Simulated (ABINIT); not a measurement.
# ZnSe (Stilleite): one start, several treatments of the self-energy

Wanted: the gap of ZnSe (Stilleite) under several approximations, with cost.

Calculated with ABINIT 10.8.3; PBE and many-body steps on it, plane waves.

**Experimental background.**

- Gap 2.695 ± 0.003 eV: excitonic gap from free-exciton PL, not corrected for exciton binding; photoluminescence; 300 K; bulk crystal (Bridgman-grown crystal, polished and etched) (“Alloy Disordering Effects on the Thermal Conductivity and Energy Gap Temperature Dependence of Cd1−xZnxSe Ternary Crystals Grown by the Bridgman Method”, 2023, pmc:10253836).

Report form: the programs' logs are mostly left out.

## Step 1: The starting structure

The structure is cubic, space group F-43m (No. 216). The conventional cell has a = 5.668 Å, b = 5.668 Å, c = 5.668 Å, α = 90.00°, β = 90.00°, γ = 90.00°. Zn has 4 Se at 2.45 Å nearest. Nearest to Se lie 4 Zn at 2.45 Å. Farther neighbours and most contacts between anions are not listed.

Coordinates:

```cif
data_structure
_symmetry_space_group_name_H-M 'F-43m'
_symmetry_Int_Tables_number 216
_cell_length_a 5.6676
_cell_length_b 5.6676
_cell_length_c 5.6676
_cell_angle_alpha 90.000
_cell_angle_beta 90.000
_cell_angle_gamma 90.000
_cell_volume 182.05
loop_
_atom_site_label
_atom_site_type_symbol
_atom_site_symmetry_multiplicity
_atom_site_Wyckoff_symbol
_atom_site_fract_x
_atom_site_fract_y
_atom_site_fract_z
_atom_site_occupancy
Zn1 Zn 4 a 0.00000 0.00000 0.00000 1
Se1 Se 4 d 0.25000 0.25000 0.75000 1
```

The cell and positions come from the Crystallography Open Database and are kept as given unless a step says otherwise.

## Step 2: Empty states on the mesh, 4×4×4 mesh, 161 bands

This step: ABINIT 10.8.3; DFT, PBE, plane waves, norm-conserving pseudopotentials.

The sums over transitions need many empty states on a uniform mesh; this step solves for them.

Contents of run.abi:

```
acell 3*1.0 Angstrom
rprim 
  -0.000000000000 2.833800000000 2.833800000000
  2.833800000000 0.000000000000 2.833800000000
  2.833800000000 2.833800000000 -0.000000000000
ntypat 2
znucl 30 34
natom 2
typat 1 2
xred 
  0.000000000000 0.000000000000 0.000000000000
  0.250000000000 0.250000000000 0.250000000000
pp_dirpath "pseudos"
pseudos "Zn.upf, Se.upf"
ecut 39
ngkpt 4 4 4
nshiftk 1
shiftk 0 0 0
kptopt 1
chksymbreak 0
irdden 1
istwfk *1
nband 161
prtvol 0
optdriver 6
gwr_task "HDIAGO"
paral_kgb 0
occopt 1
indata_prefix "in"
outdata_prefix "out"
tmpdata_prefix "tmp"
```

Launch:

```sh
> OMP_NUM_THREADS=1 mpirun -n 4 abinit run.abi > log
```

It took 48 s on 4 MPI ranks of Intel Xeon Platinum 8488C (Sapphire Rapids), shared host; peak memory 3 GiB.

This step gave:

- gap: 1.288 eV
- k of the valence top: 0, 0, 0
- k of the conduction bottom: 0, 0, 0
- least direct gap: 1.288 eV
- k points computed: 8
- lowest point of the top converged band, above the valence top: 110.4414 eV

On this mesh the gap is 1.288 eV.

The density comes from a self-consistent run that is not shown.

## Step 3: Screening, 4×4×4 mesh, 153 bands, screening to 190.5 eV

The RPA dielectric matrix is built and inverted for each q.

This step: RPA screening on PBE, plane waves, norm-conserving pseudopotentials.

Changes to run.abi since step 2:

```diff
@@ -20,10 +20,11 @@
 chksymbreak 0
-irdden 1
 istwfk *1
-nband 161
-prtvol 0
-optdriver 6
-gwr_task "HDIAGO"
-paral_kgb 0
 occopt 1
+irdwfk 1
+optdriver 3
+nband 153
+ecuteps 7
+inclvkb 2
+awtr 1
+symchi 1
 indata_prefix "in"
```

Run time: 55 s. Hardware: 4 MPI ranks; peak memory 1.3 GiB.

This step gave:

```yaml
eps_infinity_with_local_fields_on_this_mesh_along_the_program_s_q_direction: 14.04
the_same_without_local_fields: 15.00
plasma_frequency: 33.02 eV
plane_waves_in_the_screening_matrix: 283
```

Local fields lower ε∞ by 6 %. On a Γ-centred mesh this coarse the value itself is usually too large, while a short band sum pulls it down.

## Step 4: G0W0, Godby-Needs plasmon pole

The self-energy is evaluated for the states that the input lists, and the levels follow from it, in one-shot runs by the linearised quasiparticle equation.

This step: G0W0 on PBE, plane waves, norm-conserving pseudopotentials.

Changes to run.abi since step 3:

```diff
@@ -23,8 +23,15 @@
 irdwfk 1
-optdriver 3
+optdriver 4
 nband 153
+gwcalctyp 0
+ecutsigx 39
+symsigma 1
+nkptgw 1
+kptgw 
+  0.0000000000 0.0000000000 0.0000000000
+bdgw 
+  16 22
 ecuteps 7
-inclvkb 2
-awtr 1
-symchi 1
+irdscr 1
+ppmodel 1
 indata_prefix "in"
```

Wall time 9.5 s (4 MPI ranks); peak memory 1.2 GiB.

This step gave:

* G0W0 gap on the points computed: 2.521 eV
* starting gap on the mesh: 1.288 eV
* k of the valence top: 0, 0, 0
* k of the conduction bottom: 0, 0, 0
* Z at the valence top: 0.799
* Z at the conduction bottom: 0.815
* least direct G0W0 gap on the computed points: 2.521 eV

The gap on the mesh goes from 1.29 eV to 2.52 eV, a correction of +1.23 eV.

## Step 5: G0W0, Hybertsen-Louie plasmon pole

Changes to run.abi since step 4:

```diff
@@ -35,3 +35,3 @@
 irdscr 1
-ppmodel 1
+ppmodel 2
 indata_prefix "in"
```

Elapsed: 9 s, on 4 MPI ranks; peak memory 0.92 GiB; 34 s of CPU time.

This step gave:

| Property | Result |
| --- | --- |
| G0W0 gap on the points computed | 2.515 eV |
| starting gap on the mesh | 1.288 eV |
| k of the valence top | 0, 0, 0 |
| k of the conduction bottom | 0, 0, 0 |
| Z at the valence top | 0.87 |
| Z at the conduction bottom | 0.878 |
| least direct G0W0 gap on the computed points | 2.515 eV |

Against G0W0 in ABINIT (4×4×4 mesh, 153 bands, screening to 190.5 eV, Godby-Needs plasmon pole), the gap moves by −0.006 eV.

## Step 6: G0W0, von der Linden-Horsch plasmon pole

Changes to run.abi since step 5:

```diff
@@ -35,3 +35,3 @@
 irdscr 1
-ppmodel 2
+ppmodel 3
 indata_prefix "in"
```

Elapsed: 6.4 s, on 4 MPI ranks; peak memory 1.1 GiB; 24 s of CPU time.

This step gave:

```
G0W0 gap on the points computed              : 2.473 eV
starting gap on the mesh                     : 1.288 eV
k of the valence top                         : 0, 0, 0
k of the conduction bottom                   : 0, 0, 0
least direct G0W0 gap on the computed points : 2.473 eV
```

Against G0W0 in ABINIT (4×4×4 mesh, 153 bands, screening to 190.5 eV, Godby-Needs plasmon pole), the gap moves by −0.048 eV.

## Step 7: G0W0, Engel-Farid plasmon pole

Changes to run.abi since step 6:

```diff
@@ -35,3 +35,3 @@
 irdscr 1
-ppmodel 3
+ppmodel 4
 indata_prefix "in"
```

Wall time 6.1 s (4 MPI ranks); peak memory 0.72 GiB; 23 s of CPU time.

This step gave:

* G0W0 gap on the points computed: 2.363 eV
* starting gap on the mesh: 1.288 eV
* k of the valence top: 0, 0, 0
* k of the conduction bottom: 0, 0, 0
* least direct G0W0 gap on the computed points: 2.363 eV

Against G0W0 in ABINIT (4×4×4 mesh, 153 bands, screening to 190.5 eV, Godby-Needs plasmon pole), the gap moves by −0.158 eV.

## Step 8: One-shot Hartree-Fock

This step: one-shot Hartree-Fock on PBE, plane waves, norm-conserving pseudopotentials.

Changes to run.abi since step 7:

```diff
@@ -24,4 +24,4 @@
 optdriver 4
-nband 153
-gwcalctyp 0
+nband 22
+gwcalctyp 5
 ecutsigx 39
@@ -33,5 +33,4 @@
   16 22
-ecuteps 7
-irdscr 1
-ppmodel 4
+ixc_sigma 40
+fftgw 31
 indata_prefix "in"
```

Wall time 2.8 s (4 MPI ranks); peak memory 0.19 GiB.

This step gave:

| Quantity | Value |
| --- | --- |
| quasiparticle gap on the points computed | 8.895 eV |
| starting gap on the mesh | 1.288 eV |
| k of the valence top | 0, 0, 0 |
| k of the conduction bottom | 0, 0, 0 |
| least direct quasiparticle gap on the computed points | 8.895 eV |

Against G0W0 in ABINIT (4×4×4 mesh, 153 bands, screening to 190.5 eV, Godby-Needs plasmon pole), the gap moves by +6.374 eV.

## Step 9: Screening, 4×4×4 mesh, 153 bands, screening to 190.5 eV

This step: RPA screening on PBE, plane waves, norm-conserving pseudopotentials.

Changes to run.abi since step 8:

```diff
@@ -23,14 +23,11 @@
 irdwfk 1
-optdriver 4
-nband 22
-gwcalctyp 5
-ecutsigx 39
-symsigma 1
-nkptgw 1
-kptgw 
-  0.0000000000 0.0000000000 0.0000000000
-bdgw 
-  16 22
-ixc_sigma 40
-fftgw 31
+optdriver 3
+nband 153
+ecuteps 7
+inclvkb 2
+awtr 1
+symchi 1
+gwcalctyp 1
+nfreqre 0
+nfreqim 16
 indata_prefix "in"
```

It took 2.4 min on 4 MPI ranks; peak memory 1.4 GiB.

Numbers from this step:

```yaml
eps_infinity_with_local_fields_on_this_mesh_along_the_program_s_q_direction: 14.04
the_same_without_local_fields: 15.00
plasma_frequency: 33.02 eV
plane_waves_in_the_screening_matrix: 283
```

## Step 10: G0W0, analytic continuation

This step: G0W0 on PBE, plane waves, norm-conserving pseudopotentials.

Changes to run.abi since step 9:

```diff
@@ -23,11 +23,16 @@
 irdwfk 1
-optdriver 3
+optdriver 4
 nband 153
+gwcalctyp 1
+ecutsigx 39
+symsigma 1
+nkptgw 1
+kptgw 
+  0.0000000000 0.0000000000 0.0000000000
+bdgw 
+  16 22
 ecuteps 7
-inclvkb 2
-awtr 1
-symchi 1
-gwcalctyp 1
-nfreqre 0
-nfreqim 16
+irdscr 1
+nomegasi 12
+omegasimax 25 eV
 indata_prefix "in"
```

Run time: 6.4 s. Hardware: 4 MPI ranks; peak memory 1.4 GiB.

This step gave:

```yaml
g0w0_gap_on_the_points_computed: 2.165 eV
starting_gap_on_the_mesh: 1.288 eV
k_of_the_valence_top: 0, 0, 0
k_of_the_conduction_bottom: 0, 0, 0
least_direct_g0w0_gap_on_the_computed_points: 2.165 eV
```

Against G0W0 in ABINIT (4×4×4 mesh, 153 bands, screening to 190.5 eV, Godby-Needs plasmon pole), the gap moves by −0.356 eV.

## Step 11: Side by side

Times are wall times on 4 MPI ranks of Intel Xeon Platinum 8488C (Sapphire Rapids), shared host, good to a factor of about two. A run's time includes the screening step that it read.

| run | mesh | bands | screening cutoff (eV) | DFT gap (eV) | gap on the mesh (eV) | direct (eV) | ε∞ used | time |
| --- | --- | --- | --- | --- | --- | --- | --- | --- |
| G0W0, Godby-Needs plasmon pole | 4×4×4 | 153 | 190.5 | 1.288 | 2.521 | 2.521 | 14.04 | 64 s |
| G0W0, Hybertsen-Louie plasmon pole | 4×4×4 | 153 | 190.5 | 1.288 | 2.515 | 2.515 | 14.04 | 64 s |
| G0W0, von der Linden-Horsch plasmon pole | 4×4×4 | 153 | 190.5 | 1.288 | 2.473 | 2.473 | 14.04 | 61 s |
| G0W0, Engel-Farid plasmon pole | 4×4×4 | 153 | 190.5 | 1.288 | 2.363 | 2.363 | 14.04 | 61 s |
| one-shot Hartree-Fock | 4×4×4 | - | - | 1.288 | 8.895 | 8.895 | - | 2.8 s |
| G0W0, analytic continuation | 4×4×4 | 153 | 190.5 | 1.288 | 2.165 | 2.165 | 14.04 | 2.5 min |

## Step 12: What came out

- G0W0, Godby-Needs plasmon pole: 2.521 eV
- G0W0, Hybertsen-Louie plasmon pole: 2.515 eV
- G0W0, von der Linden-Horsch plasmon pole: 2.473 eV
- G0W0, Engel-Farid plasmon pole: 2.363 eV
- one-shot Hartree-Fock: 8.895 eV
- G0W0, analytic continuation: 2.165 eV
- known limits: not at the basis limit; exchange with frozen shells missing; no spin-orbit coupling; coarse k mesh

G0W0, Hybertsen-Louie plasmon pole: −0.006 eV against G0W0, Godby-Needs plasmon pole. G0W0, von der Linden-Horsch plasmon pole: −0.048 eV against G0W0, Godby-Needs plasmon pole. G0W0, Engel-Farid plasmon pole: −0.158 eV against G0W0, Godby-Needs plasmon pole. One-shot Hartree-Fock: +6.374 eV against G0W0, Godby-Needs plasmon pole. G0W0, analytic continuation: −0.356 eV against G0W0, Godby-Needs plasmon pole. Bare exchange alone opens the gap to 8.89 eV; against G0W0, correlation takes back 6.37 eV. Against experiment, by G0W0, Godby-Needs plasmon pole: the direct gap of 2.52 eV lies −0.17 eV from the measured 2.695 ± 0.003 eV (exciton, 300 K, 2023). An exciton line or allowed optical edge lies below the quasiparticle gap by the binding energy; a forbidden edge can push the onset above it. These are gaps on the mesh, at modest bands and cutoff. The calculation has static nuclei and no excitons; a measured gap holds zero-point and thermal motion, which mostly lowers it. Bands and cutoff are finite, so the gap is not at the basis limit. The miss can reach some tenths of an eV and take either sign; the mesh is an error of its own. In the G0W0 runs levels were corrected at 1 k point alone, so a gap called «on the mesh» is the least over those, and an edge elsewhere would be missed. The 4×4×4 mesh is coarse for this cell, which bears on the long-range parts of exchange and screening. The norm-conserving file of at least one element keeps a d shell over frozen s and p shells of the same row. Exchange with those shells is missing from the self-energy, an error of 0.3 to 0.9 eV in cases checked, whose sign depends on which edge lies on those atoms. The many-body steps are scalar-relativistic: spin-orbit coupling is not in them.

[Paths, hosts, dates, memory and timing lines, banners, echoed tables and standing remarks are left out of the program output.]

[Logs are printed without paths, hosts, clocks, repeated set-up lines and the standing remarks that a program may print on its own settings, such as how far it seeks lower states.]

[Runs of the session that timed out or met a known fault of the program may be left out.]

[Hosts, paths, dates, database ids (printed as entryN), source tags and the programs' standing remarks are cut or masked in the printed files.]

[G0W0 gaps are taken among the corrected bands and points alone; a level outside them can change the order at an edge.]

[Where the unnamed code stands beside ABINIT at settings called matched, ABINIT's density can come from a denser mesh and the files from another edition; pairs whose starting gaps differed by over 0.03 eV were left out, so agreement reads better than it is.]
